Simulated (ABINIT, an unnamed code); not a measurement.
# TlBr (Pm-3m): modes at Γ and the response to a field

Which modes does TlBr (Pm-3m) have at the zone centre?

Main program and level: ABINIT 10.8.3; DFT LDA, scalar-relativistic, plane waves, PseudoDojo norm-conserving pseudopotentials.

## (1) The structure

The structure is cubic, space group Pm-3m (No. 221). Conventional cell: a = 3.839 Å, b = 3.839 Å, c = 3.839 Å, α = 90.00°, β = 90.00°, γ = 90.00°. Nearest to Tl lie 8 Br at 3.32 Å. Nearest to Br lie 8 Tl at 3.32 Å. Farther neighbours and most contacts between anions are not listed.

## (2) Relaxation

The harmonic expansion needs vanishing forces, and a free crystal bears no stress, so cell and atoms are brought to rest. Stress is more sensitive to the basis than forces are: the last 3 Ha under the cutoff are smoothed with ecutsm, and the cutoff is raised above that of the later runs.

The starting cell comes from a relaxation made beforehand in the unnamed code (LDA, PseudoDojo NC).

relax.abi reads:

```
# relaxation
ionmov 2
optcell 2
dilatmx 1.08
ntime 40
tolmxf 1.0d-05
tolvrs 1.0d-14
prtwf 0
prtden 0
chksymtnons 0

# basis, mesh and filling
ecut 34.0
ecutsm 3.0
ngkpt 6 6 6
nshiftk 1
shiftk 0.0 0.0 0.0
istwfk *1
occopt 1
nband 10
nstep 100
diemac 9.0
prtebands 0
prtgsr 0
useylm 1

# cell and atoms
acell 7.254511368 7.254511368 7.254511368
rprim 
    1.0 0.0 0.0
    0.0 1.0 0.0
    0.0 0.0 1.0
ntypat 2
znucl 81 35
natom 2
typat 1 2
xred 
    0.0 0.0 0.0
    0.5 0.5 0.5
pp_dirpath "./pseudo"
pseudos "Tl.upf, Br.upf"
```

Launch:

```bash
OMP_NUM_THREADS=1 mpirun -n 2 abinit relax.abi > relax.log
```

Numbers of over 12 decimals in the logs are rounded to 6 here.

relax.abo, the main output file:

```text
[banners, grids, parts of the stress and lines that vanish by symmetry left out]
- input  file    -> relax.abi
- output file    -> relax.abo
- root for input  files -> relaxi
[...]
Symmetries : space group Pm -3 m (#221); Bravais cP (primitive cubic)
[...]
mpw =        4632          nfft =       91125          nkpt =          20
[...]
== DATASET  1 ==================================================================
[...]
cutoff_energies: {ecut:  34.0, pawecutdg:  -1.0, }
[...]
ETOT  1  -74.791155045421    -7.479E+01 4.958E-01 2.722E+03
 ETOT  2  -76.059172362198    -1.268E+00 2.222E-01 3.751E+03
 ETOT  3  -76.461702727149    -4.025E-01 5.198E-02 4.470E+02
 ETOT  4  -76.481157483478    -1.945E-02 4.858E-04 2.992E+02
 ETOT  5  -76.507273045010    -2.612E-02 5.650E-04 5.357E+01
[...]
ETOT 15  -76.512694741058    -1.648E-12 1.258E-12 8.807E-13
 ETOT 16  -76.512694741056     2.117E-12 5.831E-14 2.809E-15
 At SCF step   16       vres2   =  2.81E-15 < tolvrs=  1.00E-14 =>converged.
[...]
sigma(1 1)=  8.66965259E-08  sigma(3 2)=  0.00000000E+00
  sigma(2 2)=  8.66965259E-08  sigma(3 1)=  0.00000000E+00
  sigma(3 3)=  8.66965259E-08  sigma(2 1)=  0.00000000E+00
[...]
convergence: {deltae:  2.117E-12, res2:  2.809E-15, residm:  5.831E-14, diffor: null, }
etotal    :  -7.65126947E+01
[...]
At Broyd/MD step   1, gradients are converged :
[...]
sigma(1 1)=  8.66965259E-08  sigma(3 2)=  0.00000000E+00
  sigma(2 2)=  8.66965259E-08  sigma(3 1)=  0.00000000E+00
  sigma(3 3)=  8.66965259E-08  sigma(2 1)=  0.00000000E+00
[...]
- sigma(1 1)=  2.55069985E-03  sigma(3 2)=  0.00000000E+00
- sigma(2 2)=  2.55069985E-03  sigma(3 1)=  0.00000000E+00
- sigma(3 3)=  2.55069985E-03  sigma(2 1)=  0.00000000E+00
[...]
fcart     -0.0000000000E+00 -0.0000000000E+00 -0.0000000000E+00
           strten      8.6696525866E-08  8.6696525870E-08  8.6696525871E-08
================================================================================

[key lines of the parts left out:]
pressure_GPa:  -2.5507E-03
Total energy (etotal) [Ha]= -7.65126947410561E+01
```

Elapsed: 41 s, on 2 MPI ranks of Arm Neoverse N1, shared host.

Little changed from the start: no atom moved by 0.005 Å and no cell edge by 0.1 %.

Numbers from this step:

| Item | Value |
| --- | --- |
| volume per atom | 28.29 Å³ |
| pressure | -0.002551 GPa |

## (3) Self-consistent run for the response

The response is built on these wavefunctions, so the potential is converged far more tightly than an energy would need. The mesh is shifted off Γ, since shifted meshes converge sums over the zone faster.

gs.abi reads:

```
# ground state
tolvrs 1.0d-16
prtden 1
prtwf 1

# basis, mesh and filling
ecut 27.0
ngkpt 6 6 6
nshiftk 1
shiftk 0.5 0.5 0.5
istwfk *1
occopt 1
nband 10
nstep 100
diemac 9.0
prtebands 0
prtgsr 0
useylm 1

# cell and atoms
acell 7.254511368 7.254511368 7.254511368
rprim 
    1.0 0.0 0.0
    0.0 1.0 0.0
    0.0 0.0 1.0
ntypat 2
znucl 81 35
natom 2
typat 1 2
xred 
    0.0 0.0 0.0
    0.5 0.5 0.5
pp_dirpath "./pseudo"
pseudos "Tl.upf, Br.upf"
```

Launch:

```bash
OMP_NUM_THREADS=1 mpirun -n 2 abinit gs.abi > gs.log
```

gs.abo, the main output file:

```text
[banners, grids, parts of the stress and lines that vanish by symmetry left out]
- input  file    -> gs.abi
- output file    -> gs.abo
- root for input  files -> gsi
[...]
Symmetries : space group Pm -3 m (#221); Bravais cP (primitive cubic)
[...]
mpw =        2577          nfft =       46656          nkpt =          10
[...]
== DATASET  1 ==================================================================
[...]
cutoff_energies: {ecut:  27.0, pawecutdg:  -1.0, }
[...]
ETOT  1  -75.156307708293    -7.516E+01 5.007E-01 9.600E+02
 ETOT  2  -76.222765699265    -1.066E+00 9.684E-02 1.213E+03
 ETOT  3  -76.481977530001    -2.592E-01 5.468E-03 1.429E+02
 ETOT  4  -76.496721389136    -1.474E-02 9.558E-05 7.935E+01
 ETOT  5  -76.509982877103    -1.326E-02 1.374E-04 1.305E+01
[...]
ETOT 16  -76.512623322563     1.137E-13 1.023E-19 2.127E-15
 ETOT 17  -76.512623322563     4.547E-13 1.224E-20 3.610E-18
 At SCF step   17       vres2   =  3.61E-18 < tolvrs=  1.00E-16 =>converged.
[...]
sigma(1 1)=  4.83284415E-06  sigma(3 2)=  0.00000000E+00
  sigma(2 2)=  4.83284415E-06  sigma(3 1)=  0.00000000E+00
  sigma(3 3)=  4.83284415E-06  sigma(2 1)=  0.00000000E+00
[...]
convergence: {deltae:  4.547E-13, res2:  3.610E-18, residm:  1.224E-20, diffor: null, }
etotal    :  -7.65126233E+01
[...]
sigma(1 1)=  4.83284415E-06  sigma(3 2)=  0.00000000E+00
  sigma(2 2)=  4.83284415E-06  sigma(3 1)=  0.00000000E+00
  sigma(3 3)=  4.83284415E-06  sigma(2 1)=  0.00000000E+00
[...]
- sigma(1 1)=  1.42187184E-01  sigma(3 2)=  0.00000000E+00
- sigma(2 2)=  1.42187184E-01  sigma(3 1)=  0.00000000E+00
- sigma(3 3)=  1.42187184E-01  sigma(2 1)=  0.00000000E+00
[...]
fcart     -0.0000000000E+00 -0.0000000000E+00 -0.0000000000E+00
           strten      4.8328441500E-06  4.8328441500E-06  4.8328441500E-06
================================================================================

[key lines of the parts left out:]
pressure_GPa:  -1.4219E-01
```

Run time: 12 s. Hardware: 2 MPI ranks.

Read from the output:

* pressure: -0.1422 GPa

The cell stands at -0.14 GPa: the relaxation ran with a smoothed and higher cutoff and on another k mesh.

## (4) The gap at rest

Empty bands on the ground state's density check that the gap assumed so far is there in this cell.

gap.abi reads:

```
# empty bands on the ground state's density
iscf -2
getden_filepath "gso_DEN"
tolwfr 1.0d-12
nbdbuf 2
prtwf 0

# basis, mesh and filling
ecut 27.0
ngkpt 6 6 6
nshiftk 1
shiftk 0.0 0.0 0.0
istwfk *1
occopt 1
nband 14
nstep 100
diemac 9.0
prtebands 0
prtgsr 0
useylm 1

# cell and atoms
acell 7.254511368 7.254511368 7.254511368
rprim 
    1.0 0.0 0.0
    0.0 1.0 0.0
    0.0 0.0 1.0
ntypat 2
znucl 81 35
natom 2
typat 1 2
xred 
    0.0 0.0 0.0
    0.5 0.5 0.5
pp_dirpath "./pseudo"
pseudos "Tl.upf, Br.upf"
```

Launch:

```bash
OMP_NUM_THREADS=1 mpirun -n 2 abinit gap.abi > gap.log
```

gap.abo, the main output file:

```text
[banners, grids, parts of the stress and lines that vanish by symmetry left out]
- input  file    -> gap.abi
- output file    -> gap.abo
- root for input  files -> gapi
[...]
Symmetries : space group Pm -3 m (#221); Bravais cP (primitive cubic)
[...]
mpw =        2572          nfft =       46656          nkpt =          20
[...]
== DATASET  1 ==================================================================
[...]
cutoff_energies: {ecut:  27.0, pawecutdg:  -1.0, }
[...]
-outvars: echo values of variables after computation
            acell      7.2545113680E+00  7.2545113680E+00  7.2545113680E+00 Bohr
================================================================================
```

It took 12 s on 2 MPI ranks; 23 s of CPU time.

Numbers from this step:

| Item | Value |
| --- | --- |
| gap on the k-mesh | 1.371 eV |

In this cell the gap on the mesh is 1.4 eV, direct, so fixed occupations hold.

## (5) Zone-centre response

The derivative of the wavefunctions by k comes first, since the response to a field is built on it; then the field and the displacements that symmetry doesn't supply are solved at q = 0.

It reads the wavefunctions written in step 3.

dfpt_gamma.abi reads:

```
ndtset 2

# common to the responses
getwfk_filepath "gso_WFK"
kptopt 2
nqpt 1
qpt 0.0 0.0 0.0
asr 0
chneut 0

# d/dk
rfelfd1 2
rfdir1 1 1 1
iscf1 -3
tolwfr1 1.0d-20

# displacements, field
rfphon2 1
rfatpol2 1 2
rfdir2 1 1 1
rfelfd2 3
getddk2 1
tolvrs2 1.0d-10
prtwf2 0

# basis, mesh and filling
ecut 27.0
ngkpt 6 6 6
nshiftk 1
shiftk 0.5 0.5 0.5
istwfk *1
occopt 1
nband 10
nstep 100
diemac 9.0
prtebands 0
prtgsr 0
useylm 1

# cell and atoms
acell 7.254511368 7.254511368 7.254511368
rprim 
    1.0 0.0 0.0
    0.0 1.0 0.0
    0.0 0.0 1.0
ntypat 2
znucl 81 35
natom 2
typat 1 2
xred 
    0.0 0.0 0.0
    0.5 0.5 0.5
pp_dirpath "./pseudo"
pseudos "Tl.upf, Br.upf"
```

Launch:

```bash
OMP_NUM_THREADS=1 mpirun -n 2 abinit dfpt_gamma.abi > dfpt_gamma.log
```

dfpt_gamma.abo, the main output file:

```text
[banners, grids, parts of the stress and lines that vanish by symmetry left out]
- input  file    -> dfpt_gamma.abi
- output file    -> dfpt_gamma.abo
- root for input  files -> dfpt_gammai
[...]
DATASET    1 : space group Pm -3 m (#221); Bravais cP (primitive cubic)
[...]
nfft =       46656          nkpt =         108
[...]
DATASET    2 : space group Pm -3 m (#221); Bravais cP (primitive cubic)
[...]
nfft =       46656          nkpt =         108
[...]
== DATASET  1 ==================================================================
[...]
cutoff_energies: {ecut:  27.0, pawecutdg:  -1.0, }
[...]
- 35.00000   7.00000  180309                  znucl, zion, pspdat
[...]
Perturbation : derivative vs k along direction   1
[...]
-ETOT  1  -27.438410323114     -2.744E+01 1.283E-01 0.000E+00
 ETOT  2  -27.495982836077     -5.757E-02 3.544E-03 0.000E+00
 ETOT  3  -27.496581086374     -5.983E-04 5.434E-05 0.000E+00
 ETOT  4  -27.496592990535     -1.190E-05 2.115E-06 0.000E+00
 ETOT  5  -27.496593298867     -3.083E-07 5.541E-08 0.000E+00
[...]
At SCF step   15   max residual=  9.92E-21 < tolwfr=  1.00E-20 =>converged.
[...]
Perturbation : derivative vs k along direction   2
[...]
-ETOT  1  -27.438146376262     -2.744E+01 1.283E-01 0.000E+00
[...]
At SCF step   15   max residual=  9.92E-21 < tolwfr=  1.00E-20 =>converged.
[...]
Perturbation : derivative vs k along direction   3
[...]
-ETOT  1  -27.438410215243     -2.744E+01 1.283E-01 0.000E+00
[...]
At SCF step   15   max residual=  9.92E-21 < tolwfr=  1.00E-20 =>converged.
[...]
1        1       1.3884195354    0.0000000000
     1        2       0.0000000000    0.0000000000
     1        3       0.0000000000    0.0000000000
     2        1       0.0000000000    0.0000000000
     2        2       1.3884195354   -0.0000000000
     2        3       0.0000000000    0.0000000000
     3        1       0.0000000000    0.0000000000
     3        2       0.0000000000    0.0000000000
     3        3       1.3884195353   -0.0000000000
[...]
== DATASET  2 ==================================================================
[...]
cutoff_energies: {ecut:  27.0, pawecutdg:  -1.0, }
[...]
Perturbation : displacement of atom   1   along direction   1
[...]
-ETOT  1   3.850710     -8.202E+03 1.515E+01 1.623E+01
[...]
At SCF step   10       vres2   =  9.75E-11 < tolvrs=  1.00E-10 =>converged.
[...]
Perturbation : displacement of atom   2   along direction   1
[...]
-ETOT  1  0.677851     -4.503E+02 2.220E+00 8.751E+01
[...]
At SCF step   10       vres2   =  1.90E-12 < tolvrs=  1.00E-10 =>converged.
[...]
Perturbation : homogeneous electric field along direction   1
[...]
-ETOT  1  -111.92483332817     -1.119E+02 9.258E+00 3.495E+04
[...]
ETOT  9  -139.59224560609     -4.950E-10 2.078E-10 5.625E-09
 ETOT 10  -139.59224560611     -2.044E-11 7.711E-12 9.740E-11
 At SCF step   10       vres2   =  9.74E-11 < tolvrs=  1.00E-10 =>converged.
[...]
Dielectric tensor, in cartesian coordinates,
[...]
1    4   1    4         7.1249599320        -0.0000000000
   1    4   2    4        -0.0000000000        -0.0000000000
   1    4   3    4        -0.0000000000        -0.0000000000
   2    4   1    4        -0.0000000000        -0.0000000000
   2    4   2    4         7.1249599320        -0.0000000000
   2    4   3    4        -0.0000000000        -0.0000000000
   3    4   1    4        -0.0000000000        -0.0000000000
   3    4   2    4        -0.0000000000        -0.0000000000
   3    4   3    4         7.1249599320        -0.0000000000
  Effective charges, in cartesian coordinates,
[...]
1    1   1    4         2.2326630608         0.0000000000
   2    1   1    4         0.0000000000         0.0000000000
   3    1   1    4         0.0000000000         0.0000000000
   1    2   1    4        -2.2310557545         0.0000000000
   2    2   1    4         0.0000000000         0.0000000000
[...]
Effective charges, in cartesian coordinates,
[...]
2    4   1    2         0.0000000000         0.0000000000
   3    4   1    2         0.0000000000         0.0000000000
   1    4   2    2         0.0000000000         0.0000000000
   2    4   2    2        -2.2310553344         0.0000000000
   3    4   2    2         0.0000000000         0.0000000000
   1    4   3    2         0.0000000000         0.0000000000
   2    4   3    2         0.0000000000         0.0000000000
   3    4   3    2        -2.2310553344         0.0000000000
  Phonon wavevector (reduced coordinates) :  0.00000  0.00000  0.00000
 Phonon energies in Hartree :
[...]
Phonon frequencies in cm-1    :
-  2.311052E-01  2.311055E-01  2.311060E-01  4.794328E+01  4.794328E+01
-  4.794328E+01
  Phonon at Gamma, with non-analyticity in the
[...]
Phonon energies in Hartree :
[...]
Phonon frequencies in cm-1    :
-  2.311052E-01  2.311055E-01  2.315246E-01  4.794328E+01  4.794328E+01
-  1.134908E+02
  Phonon at Gamma, with non-analyticity in the
[...]
Phonon energies in Hartree :
[...]
Phonon frequencies in cm-1    :
-  2.311052E-01  2.311060E-01  2.315240E-01  4.794328E+01  4.794328E+01
-  1.134908E+02
  Phonon at Gamma, with non-analyticity in the
[...]
Phonon energies in Hartree :
[...]
Phonon frequencies in cm-1    :
-  2.311055E-01  2.311060E-01  2.315238E-01  4.794328E+01  4.794328E+01
-  1.134908E+02
[...]
fcart2     0.0000000000E+00  0.0000000000E+00  0.0000000000E+00
           strten2     0.0000000000E+00  0.0000000000E+00  0.0000000000E+00
================================================================================
```

Wall time 5 min (2 MPI ranks).

Read from the output:

```yaml
miss_of_the_charge_sum_rule: 0.001607 e
largest_acoustic_frequency_at_the_zone_centre_before_the_sum_rule: 0.23 cm⁻¹
highest_optical_zone_centre_mode_no_lo_to_term: 47.94 cm⁻¹
lowest_optical_zone_centre_mode: 47.94 cm⁻¹
mean_high_frequency_dielectric_constant: 7.125
largest_born_charge_in_size_third_of_the_trace: 2.233 e
```

Born charge (rows field, columns displacement), before the sum rule (e), principal values of the symmetric part by kind of site:

```
atom  atoms with these values    low  middle   high   mean
 Tl1                        1   2.23    2.23   2.23   2.23
 Br2                        1  -2.23   -2.23  -2.23  -2.23
```

In full for Br2:

```
-2.23  0.00  0.00
 0.00 -2.23  0.00
 0.00  0.00 -2.23
```

High-frequency dielectric tensor:

```
7.12 0.00 0.00
0.00 7.12 0.00
0.00 0.00 7.12
```

The acoustic modes at Γ come out as far as 0.2 cm⁻¹ from zero, where they should vanish, a small numerical error; the Born charges miss their sum rule by 0.0016 e, which is good.

(Part 1 of 3 ends here.)

[Host names and launcher messages were left out of these logs when they were recorded.]

[Logs are printed without paths, hosts, clocks, repeated set-up lines and the standing remarks that a program may print on its own settings, such as how far it seeks lower states.]

[Hosts, paths, dates, database ids (printed as entryN), source tags and the programs' standing remarks are cut or masked in the printed files.]
